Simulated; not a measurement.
**Ga2SeO (model structure) sheet: optical absorption**

Aim: how much light one layer of Ga2SeO (model structure) absorbs, and at which energies. The structure is a model built here, which may or may not match a known phase.

Program: an electronic-structure code. Level of theory: DFT, PBE, plane-wave PAW, default files, scalar-relativistic, independent-particle optical response without local fields. Results are calculated unless marked as measured.

## (1) Starting point

The cell holds 4 atoms: 1 Se, 2 Ga and 1 O. Cell: a = 3.448 Å, b = 3.448 Å, c = 32.521 Å, α = 90.0°, β = 90.0°, γ = 120.0°. All S replaced by O in a single layer of Ga2SeS. Vacuum lies along c. The height across the vacuum is the one that the program set for its solve, not the one typed.

## (2) Relaxation

Spectra hang on bond lengths, so the cell is first brought to its minimum.

This step: DFT, PBE, plane-wave PAW, default files, scalar-relativistic, relaxation.

Contents of input.yaml:

```yaml
crystal:
  lattice:
    - [3.44825111, 0.0, 0.0]
    - [-1.72412556, 2.98627306, 0.0]
    - [0.0, 0.0, 20.71316188]
  atoms:
    - { symbol: Se, position: [0.0, 0.0, 0.39474257] }
    - { symbol: Ga, position: [0.66666667, 0.33333333, 0.55916283] }
    - { symbol: Ga, position: [0.66666667, 0.33333333, 0.44870689] }
    - { symbol: O, position: [0.0, 0.0, 0.60525743] }
  periodic: [true, true, false]
kpoints:
  mp_grid: { grid: [9, 9, 1] }
scf:
  occupations: { method: fermi_dirac, width: 0.05 }
hamiltonian:
  xc: pbe
  pseudopotentials: { kind: paw }
output:
  forces: true
  stress: true
relax:
  f_tol: 0.02
  max_steps: 50
  cell: {}
```

The run is started by

```console
> dft run input.yaml --threads 4 --pin off --max-ram 8192MiB --backend cpu --events-out ev --progress --plain --runs-dir out
```

Numbers of over 12 decimals in the logs are rounded to 6 here.

Log:

```text
Warning: crystal.periodic: the lattice vector that does not repeat stood 0.000° off the slab's normal, 20.713 Å along it as the deck builds it. The run solves the slab on a vector along the normal, 32.521 Å long, with every atom where it was (on the deck's vector they left 16.35 Å outside them, and the widest stretch free of ions among them is 2.29 Å). A fractional position that the run reports is one of the run's ce [...]
crystal.periodic: the lattice vector that does not repeat stood 0.000° off the slab's normal, 20.713 Å along it as the deck builds it. The run solves the slab on a vector along the normal, 32.521 Å long, with every atom where it was (on the deck's vector they left 16.35 Å outside them, and the widest stretch free of ions among them is 2.29 Å). A fractional position that the run reports is one of the run's cell, which [...]
Engine: dft, x86_64-unknown-linux-gnu
Pseudopotentials: kind: paw
Pseudopotential: Se, paw, valence charge 16, recommended cutoff 420 eV (normal), Se.paw
Pseudopotential: Ga, paw, valence charge 13, recommended cutoff 420 eV (normal), Ga.paw
Pseudopotential: O, paw, valence charge 6, recommended cutoff 420 eV (normal), O.paw
Functional definition: PBE
  parameter kappa = 0.804
  parameter beta = 0.066725
  exchange = pbe_x(kappa = kappa, mu = beta*pi^2/3)
  correlation = pbe_c(beta = beta)
Crystal: 4 atoms, lattice volume = 334.881 Å³
Basis set: ecut = 420 eV, 6505 PW (Γ), exchange–correlation on 48×48×450 points (8 copies of the dense FFT grid, shifted against one another)
Bands: 29, of which v1, the nominal top of the filled ones, is band 24 counted from 1 (23 counted from 0)
Symmetry: 6 space group operations
Space group: P3m1 (ITA 156), of the structure as read, at distance tolerance 6.9e-5 Å
k-points: 12 of 81 (time reversal used)
Non-local potential: Se, projectors of the file, l = 0: 2, l = 1: 2, l = 2: 3, l = 3: 1
Non-local potential: Ga, projectors of the file, l = 0: 2, l = 1: 2, l = 2: 3, l = 3: 1
Non-local potential: O, projectors of the file, l = 0: 2, l = 1: 2, l = 2: 1
PAW form: soft (Blöchl's): semilocal exchange-correlation on the pseudo side does not see the compensation charge
PAW one-centre angular grid: Se, 590 points (default); XC on 64 Gauss nodes
PAW one-centre angular grid: Ga, 590 points (default); XC on 64 Gauss nodes
PAW one-centre angular grid: O, 110 points (default); XC on 64 Gauss nodes
Initial density: superposition of atomic densities (neutral atoms: chi_scale 0, normalization atom), corrected by the library's trained network
Initial wavefunctions: pseudopotential atomic-orbital guess
Functional: x = pbe(κ = 0.804, μ = 0.219515), c = pbe(β = 0.066725)
SCF iter   1: F=—  HF=-13602.284310 eV  |F-HF|=—  |Δ(HF+E_count)|=         —  Δρ=1.25e-3  dr2=2.19e-2  ethr=1.77e-3  ⟨swp⟩=11.7  Hψ=2233  notcnv=0
preconditioner: auto → Resta (q_TF=auto, 1.974 Å⁻¹)  ε∞=1.7  [insulator: Δε(μ)=2.152 eV  Ē_g=14.884 eV  σ=0.050 eV  W_gap=1.00  n_scr=20 (ndim 8)  ℏωp=12.5 eV  f_vac=0.767  D(μ)=0.00/eV (n_scr^D=0)  ε∞_Penn≈1.7  vacuum switching on, ρ_ref=1.6e-2 e/Å³]
SCF iter   2: F=—  HF=-13602.290377 eV  |F-HF|=—  |Δ(HF+E_count)|=   6.07e-3  Δρ=2.35e-3  dr2=7.13e-2  ethr=4.56e-5  ⟨swp⟩=3.7  Hψ=878  notcnv=0  defer=8
SCF iter   3: F=—  HF=-13602.283696 eV  |F-HF|=—  |Δ(HF+E_count)|=   6.68e-3  Δρ=7.83e-4  dr2=3.66e-3  ethr=4.56e-5  ⟨swp⟩=2.2  Hψ=453  notcnv=0  defer=8
SCF iter   4: F=—  HF=-13602.283661 eV  |F-HF|=—  |Δ(HF+E_count)|=   3.52e-5  Δρ=2.73e-4  dr2=4.07e-4  ethr=7.62e-6  ⟨swp⟩=2.6  Hψ=557  notcnv=0  defer=8
SCF iter   5: F=—  HF=-13602.283780 eV  |F-HF|=—  |Δ(HF+E_count)|=   1.19e-4  Δρ=9.32e-5  dr2=2.23e-5  ethr=8.48e-7  ⟨swp⟩=2.9  Hψ=608  notcnv=0  defer=8
SCF iter   6: F=—  HF=-13602.283770 eV  |F-HF|=—  |Δ(HF+E_count)|=   9.90e-6  Δρ=3.75e-5  dr2=3.84e-6  ethr=4.64e-8  ⟨swp⟩=3.2  Hψ=761  notcnv=0  defer=8
SCF iter   7: F=—  HF=-13602.283773 eV  |F-HF|=—  |Δ(HF+E_count)|=   3.37e-6  Δρ=9.96e-6  dr2=4.24e-7  ethr=8.01e-9  ⟨swp⟩=2.6  Hψ=619  notcnv=0  defer=8
SCF iter   8: F=-13602.283774 eV  HF=-13602.283773 eV  |F-HF|=2.85e-7  |Δ(HF+E_count)|=   4.53e-7  Δρ=3.33e-6  dr2=2.66e-8  ethr=2.08e-10  ⟨swp⟩=6.7  Hψ=1623  notcnv=0
SCF 1 converged in 8 iterations: F = -13602.283774 eV  dr2 = 2.66e-8
  greatest PAW one-centre occupation: 1.000 electrons in one spin orbital (limit 2), on the Se atom at site 0 (counted from 0), in its partial waves of l = 2
relax step   1: F+E_penalty+E_count = -13602.28377376 eV  Δ(F+E_penalty+E_count) = +0.000e0 eV  max|allowed force component| = 4.494e0 eV/Å  Δτ_max = 0.0000 Å  P = +2.419 N/m  Ω = 334.881 Å³  fix = [c, alpha, beta]  reactions: c +0.000 N/m  (8 SCF iters, dr2 threshold 1.00e-7 eV, accepted)
Crystal: 4 atoms, lattice volume = 340.956 Å³
Basis set: ecut = 420 eV, 6655 PW (Γ), exchange–correlation on 48×48×450 points (8 copies of the dense FFT grid, shifted against one another)
Initial density: handed on by an earlier stage of this run
Initial wavefunctions: those handed on with the density
iter 1 solved again at ethr=1.95e-3 eV; its pass at ethr=3.10e-3 eV (dr2=9.38e-1 eV) is discarded
SCF iter   1: F=—  HF=-13603.469375 eV  |F-HF|=—  |Δ(HF+E_count)|=         —  Δρ=1.26e-2  dr2=9.42e-1  ethr=1.95e-3  ⟨swp⟩=1.8  Hψ=2234  notcnv=0
preconditioner: auto → Resta (q_TF=auto, 1.968 Å⁻¹)  ε∞=1.7  [insulator: Δε(μ)=1.652 eV  Ē_g=14.939 eV  σ=0.050 eV  W_gap=1.00  n_scr=20 (ndim 8)  ℏωp=12.4 eV  f_vac=0.763  D(μ)=0.00/eV (n_scr^D=0)  ε∞_Penn≈1.7  vacuum switching on, ρ_ref=1.6e-2 e/Å³]
SCF iter   2: F=—  HF=-13603.377912 eV  |F-HF|=—  |Δ(HF+E_count)|=   9.15e-2  Δρ=7.45e-3  dr2=1.14e0  ethr=1.95e-3  ⟨swp⟩=4.7  Hψ=877  notcnv=0  defer=4
preconditioner: auto → LDOS  [insulator: Δε(μ)=0.236 eV  Ē_g=15.058 eV  σ=0.050 eV  W_gap=0.82  n_scr=20 (ndim 8)  ℏωp=12.4 eV  f_vac=0.764  D(μ)=0.11/eV (n_scr^D=2)  ε∞_Penn≈1.7  β→1.0]
SCF iter   3: F=—  HF=-13603.300719 eV  |F-HF|=—  |Δ(HF+E_count)|=   7.72e-2  Δρ=6.23e-3  dr2=3.48e-1  ethr=1.95e-3  ⟨swp⟩=3.8  Hψ=636  notcnv=0  defer=3
SCF iter   4: F=—  HF=-13603.254956 eV  |F-HF|=—  |Δ(HF+E_count)|=   4.58e-2  Δρ=1.52e-3  dr2=1.53e-2  ethr=7.24e-4  ⟨swp⟩=2.9  Hψ=702  notcnv=0  defer=10
SCF iter   5: F=—  HF=-13603.254233 eV  |F-HF|=—  |Δ(HF+E_count)|=   7.22e-4  Δρ=1.22e-3  dr2=9.29e-3  ethr=3.19e-5  ⟨swp⟩=3.1  Hψ=666  notcnv=0  defer=10
SCF iter   6: F=—  HF=-13603.252794 eV  |F-HF|=—  |Δ(HF+E_count)|=   1.44e-3  Δρ=2.78e-4  dr2=1.38e-4  ethr=1.94e-5  ⟨swp⟩=2.4  Hψ=483  notcnv=0  defer=10
[...]
Crystal: 4 atoms, lattice volume = 337.006 Å³
Basis set: ecut = 420 eV, 6535 PW (Γ), exchange–correlation on 48×48×450 points (8 copies of the dense FFT grid, shifted against one another)
iter 1 solved again at ethr=1.11e-4 eV; its pass at ethr=3.10e-3 eV (dr2=5.31e-2 eV) is discarded
SCF iter   1: F=—  HF=-13603.299047 eV  |F-HF|=—  |Δ(HF+E_count)|=         —  Δρ=2.60e-3  dr2=5.27e-2  ethr=1.11e-4  ⟨swp⟩=2.1  Hψ=2012  notcnv=0
preconditioner: auto → Resta (q_TF=auto, 1.972 Å⁻¹)  ε∞=1.7  [insulator: Δε(μ)=0.574 eV  Ē_g=14.912 eV  σ=0.050 eV  W_gap=0.99  n_scr=20 (ndim 8)  ℏωp=12.5 eV  f_vac=0.761  D(μ)=0.00/eV (n_scr^D=0)  ε∞_Penn≈1.7  vacuum switching on, ρ_ref=1.6e-2 e/Å³]
SCF iter   2: F=—  HF=-13603.307179 eV  |F-HF|=—  |Δ(HF+E_count)|=   8.13e-3  Δρ=2.57e-3  dr2=1.54e-1  ethr=1.10e-4  ⟨swp⟩=4.5  Hψ=647  notcnv=0  defer=2  recentre
preconditioner: auto → LDOS  [insulator: Δε(μ)=0.175 eV  Ē_g=14.935 eV  σ=0.050 eV  W_gap=0.69  n_scr=20 (ndim 8)  ℏωp=12.5 eV  f_vac=0.762  D(μ)=0.18/eV (n_scr^D=2)  ε∞_Penn≈1.7  β→1.0]
SCF iter   3: F=—  HF=-13603.294743 eV  |F-HF|=—  |Δ(HF+E_count)|=   1.24e-2  Δρ=1.67e-3  dr2=2.44e-2  ethr=1.10e-4  ⟨swp⟩=4.1  Hψ=679  notcnv=0  defer=5
SCF iter   4: F=—  HF=-13603.292142 eV  |F-HF|=—  |Δ(HF+E_count)|=   2.60e-3  Δρ=5.90e-4  dr2=9.32e-4  ethr=5.08e-5  ⟨swp⟩=2.9  Hψ=571  notcnv=0  defer=5
SCF iter   5: F=—  HF=-13603.291950 eV  |F-HF|=—  |Δ(HF+E_count)|=   1.92e-4  Δρ=1.50e-4  dr2=1.29e-4  ethr=1.94e-6  ⟨swp⟩=2.8  Hψ=631  notcnv=0  defer=5
SCF iter   6: F=—  HF=-13603.291926 eV  |F-HF|=—  |Δ(HF+E_count)|=   2.37e-5  Δρ=5.35e-5  dr2=7.13e-6  ethr=2.68e-7  ⟨swp⟩=2.5  Hψ=474  notcnv=0  defer=5
SCF iter   7: F=—  HF=-13603.291931 eV  |F-HF|=—  |Δ(HF+E_count)|=   4.87e-6  Δρ=1.91e-5  dr2=8.47e-7  ethr=1.49e-8  ⟨swp⟩=3.1  Hψ=714  notcnv=0  defer=5
SCF iter   8: F=-13603.291932 eV  HF=-13603.291931 eV  |F-HF|=9.12e-8  |Δ(HF+E_count)|=   6.10e-7  Δρ=5.37e-6  dr2=6.16e-8  ethr=8.33e-10  ⟨swp⟩=6.3  Hψ=1609  notcnv=0
SCF 3 converged in 8 iterations: F = -13603.291932 eV  dr2 = 6.16e-8
relax step   3: F+E_penalty+E_count = -13603.29193153 eV  Δ(F+E_penalty+E_count) = -3.910e-2 eV  max|allowed force component| = 1.734e-1 eV/Å  Δτ_max = 0.0564 Å  P = +0.022 N/m  Ω = 337.006 Å³  energy of the carried Pulay correction = -5.676e-4 eV  fix = [c, alpha, beta]  reactions: c +0.000 N/m  (8 SCF iters, dr2 threshold 4.00e-7 eV, accepted)
[...]
relax step   4: F+E_penalty+E_count = -13603.29359244 eV  Δ(F+E_penalty+E_count) = -1.661e-3 eV  max|allowed force component| = 2.935e-2 eV/Å  Δτ_max = 0.0106 Å  P = +0.040 N/m  Ω = 337.405 Å³  energy of the carried Pulay correction = -6.737e-4 eV  fix = [c, alpha, beta]  reactions: c +0.000 N/m  (6 SCF iters, dr2 threshold 4.00e-7 eV, accepted)
[...]
relax step   5: F+E_penalty+E_count = -13603.29358784 eV  Δ(F+E_penalty+E_count) = +4.598e-6 eV  max|allowed force component| = 1.834e-3 eV/Å  Δτ_max = 0.0021 Å  P = +0.018 N/m  Ω = 337.660 Å³  energy of the carried Pulay correction = -7.414e-4 eV  fix = [c, alpha, beta]  reactions: c +0.000 N/m  (5 SCF iters, dr2 threshold 5.38e-8 eV, accepted)
Initial wavefunctions: pseudopotential atomic-orbital guess (no wavefunctions were taken with the density)
iter 1 solved again at ethr=6.20e-7 eV; its pass at ethr=3.10e-3 eV (dr2=2.97e-4 eV) is discarded
SCF iter   1: F=—  HF=-13603.289760 eV  |F-HF|=—  |Δ(HF+E_count)|=         —  Δρ=1.40e-4  dr2=1.71e-6  ethr=6.20e-7  ⟨swp⟩=5.0  Hψ=3189  notcnv=0
preconditioner: auto → Resta (q_TF=auto, 1.971 Å⁻¹)  ε∞=1.7  [insulator: Δε(μ)=0.393 eV  Ē_g=14.866 eV  σ=0.050 eV  W_gap=0.96  n_scr=20 (ndim 8)  ℏωp=12.5 eV  f_vac=0.762  D(μ)=0.03/eV (n_scr^D=0)  ε∞_Penn≈1.7  vacuum switching on, ρ_ref=1.6e-2 e/Å³]
SCF iter   2: F=—  HF=-13603.292737 eV  |F-HF|=—  |Δ(HF+E_count)|=   2.98e-3  Δρ=7.02e-5  dr2=7.39e-7  ethr=3.56e-9  ⟨swp⟩=3.8  Hψ=861  notcnv=0
SCF iter   3: F=—  HF=-13603.293992 eV  |F-HF|=—  |Δ(HF+E_count)|=   1.25e-3  Δρ=3.04e-5  dr2=1.05e-6  ethr=1.54e-9  ⟨swp⟩=2.8  Hψ=619  notcnv=0
SCF iter   4: F=—  HF=-13603.294402 eV  |F-HF|=—  |Δ(HF+E_count)|=   4.10e-4  Δρ=6.22e-6  dr2=5.19e-7  ethr=1.54e-9  ⟨swp⟩=2.5  Hψ=500  notcnv=0
SCF iter   5: F=—  HF=-13603.294436 eV  |F-HF|=—  |Δ(HF+E_count)|=   3.37e-5  Δρ=1.74e-6  dr2=9.07e-9  ethr=1.08e-9  ⟨swp⟩=2.2  Hψ=409  notcnv=0
SCF iter   6: F=—  HF=-13603.294442 eV  |F-HF|=—  |Δ(HF+E_count)|=   6.75e-6  Δρ=3.94e-7  dr2=5.34e-10  ethr=1.89e-11  ⟨swp⟩=2.8  Hψ=614  notcnv=0
SCF iter   7: F=—  HF=-13603.294443 eV  |F-HF|=—  |Δ(HF+E_count)|=   2.05e-7  Δρ=1.02e-7  dr2=6.14e-11  ethr=1.11e-12  ⟨swp⟩=3.1  Hψ=700  notcnv=0
SCF iter   8: F=—  HF=-13603.294443 eV  |F-HF|=—  |Δ(HF+E_count)|=  5.64e-11  Δρ=8.87e-8  dr2=4.93e-11  ethr=1.00e-12  ⟨swp⟩=9.1  Hψ=2258  notcnv=0
SCF iter   9: F=-13603.294443 eV  HF=-13603.294443 eV  |F-HF|=2.89e-10  |Δ(HF+E_count)|=   1.27e-9  Δρ=2.83e-8  dr2=3.87e-12  ethr=1.00e-12  ⟨swp⟩=6.7  Hψ=1989  notcnv=0
SCF 6 converged in 9 iterations: F = -13603.294443 eV  dr2 = 3.87e-12
relax step   6: F+E_penalty+E_count = -13603.29444254 eV  Δ(F+E_penalty+E_count) = -8.547e-4 eV  max|allowed force component| = 1.830e-3 eV/Å  Δτ_max = 0.0000 Å  P = +0.034 N/m  Ω = 337.660 Å³  fix = [c, alpha, beta]  reactions: c +0.000 N/m  stress off target by 3.42e-2 N/m on what of the cell is left free  SCF on the basis re-selected at this cell (its energy is not comparable with the rows above)  (9 SCF iters)
basis re-selected at this cell: Δ(F+E_penalty+E_count) = -8.547e-4 eV, ΔP = +0.016 N/m vs the last step (what re-selecting the basis moved, of the pressure what is left beyond the Pulay correction that the steps carried, after the strain that the cell walked since its last selection, with what the two solves' SCF thresholds leave and, on support functions, any second-order correction that the steps lacked; it is no m [...]
SCF converged after 9 iterations
Free energy (F): -13603.294443 eV
Harris-Foulkes:  -13603.294443 eV  (|F-HF|=2.89e-10)
Internal energy: -13603.294105 eV  (E = F + TS)
E sigma→0 (E₀):  -13603.294274 eV
Entropy (-TS):   -0.000337 eV (-0.084 meV/atom)
Fermi energy:    -4.781779 eV
--- Per-component energies (eV) ---
  E_band       = -1125.233739
  E_kinetic    = 521.987638
  E_local      = -128594.236000  (includes V_loc(G=0)·N_el)
  E_nonlocal   = 303.989030
  E_hartree    = 63796.109275
  E_xc         = -314.634043
  E_vxc        = -306.230310  (∫ρ·V_xc dr)
  E_paw        = -6049.050642  (= ΣΔE_a)
  E_vpaw       = -642.964431  (= ΣTr[D̂ρ^β])
  E_aug_tail   = 0.001492  (compensation charges beyond the density's cutoff)
  E_ewald      = 56732.539144
  E_smearing   = -0.000337  (= −TS)
  E_closure    = -0.000000  (closes the sum)
  Σ components = -13603.294443   (vs F -13603.294443, Δ=0.00e0)
--- Forces (eV/Å), atoms counted from 1 ---
  atom   1  Se     0.00000000    -0.00000000    -0.00182980
  atom   2  Ga     0.00000000     0.00000000     0.00084906
  atom   3  Ga    -0.00000000     0.00000000     0.00116259
  atom   4  O      0.00000000     0.00000000    -0.00018225
  max |Σ_I F_I| component: 3.89e-7 eV/Å
--- 2D stress c σ (N/m, compression-positive) ---
        0.034185       0.000000       0.000000
        0.000000       0.034185      -0.000000
        0.000000      -0.000000       0.000000
  P = ½ c Tr σ = 0.0342 N/m
--- Relaxed structure (5 steps of the walk, 5 accepted, 1 SCFs on fresh bases) ---
  F+E_penalty+E_count = -13603.29444254 eV   max|allowed force component| = 1.830e-3 eV/Å   (the final SCF, on the basis selected at the relaxed cell)
  cell:  # Å, volume = 337.6600 Å³
    - [3.462530, 2.8987048103359404e-9, 0]
    - [-1.731265, 2.998639, 0]
    - [0, 0, 32.520857]
  atoms:
    - { symbol: Se, position: [-2.775557561562891e-17, -5.551115123125783e-17, 0.246833] }
    - { symbol: Ga, position: [0.666667, 0.333333, 0.364141] }
    - { symbol: Ga, position: [0.666667, 0.333333, 0.287660] }
    - { symbol: O, position: [-2.7755575615628914e-17, -5.551115123125783e-17, 0.380217] }
```

It took 13 s on 4 threads of Intel Xeon Platinum 8488C (Sapphire Rapids), shared host; peak memory 0.7 GiB; 44 s of CPU time.

With the open boundary the program solves in a cell lengthened to 32.5 Å along the normal; volumes below are of that cell.

Step by step:

```
step  energy less that of the first step (eV)  largest force component (eV/Å)  volume (Å³)
   1                                   0.0000                          4.4941       334.88
   2                                  -0.9691                          0.8673       340.96
   3                                  -1.0082                          0.1734       337.01
   4                                  -1.0098                          0.0293       337.41
   5                                  -1.0098                          0.0018       337.66
  6*                                  -1.0107                          0.0018       337.66
```

Relaxation steps marked * repeat the geometry before them on a plane-wave basis chosen anew for their cell, so energy and pressure can jump there.

The run keeps the 6 symmetry operations that it works with, so distortions that break them were not tested.

```
cell as run  before  after  change
      a (Å)   3.448  3.463  +0.4 %
      b (Å)   3.448  3.463  +0.4 %
```

The atoms that moved most (Å, along periodic axes as changes of fractional coordinates times the final cell, across vacuum about the mean position):

```
atom     dx     dy      dz  length
 Ga2  0.000  0.000   0.260   0.260
  O4  0.000  0.000  -0.172   0.172
 Se1  0.000  0.000  -0.149   0.149
 Ga3  0.000  0.000   0.061   0.061
```

The relaxed structure:

```xyz
4
Lattice="3.4625 0.0000 0.0000 -1.7313 2.9986 0.0000 0.0000 0.0000 32.5209" Properties=species:S:1:pos:R:3
Se    0.0000    0.0000    8.0272
Ga    1.7313    0.9995   11.8422
Ga    1.7313    0.9995    9.3549
O     0.0000    0.0000   12.3650
```

The relaxation ends with a largest force component of 0.0018 eV/Å.

[end of part 1 of 2]

[Logs are printed without paths, hosts, clocks, repeated set-up lines and the standing remarks that a program may print on its own settings, such as how far it seeks lower states.]

[Hosts, paths, dates, database ids (printed as entryN), source tags and the programs' standing remarks are cut or masked in the printed files.]
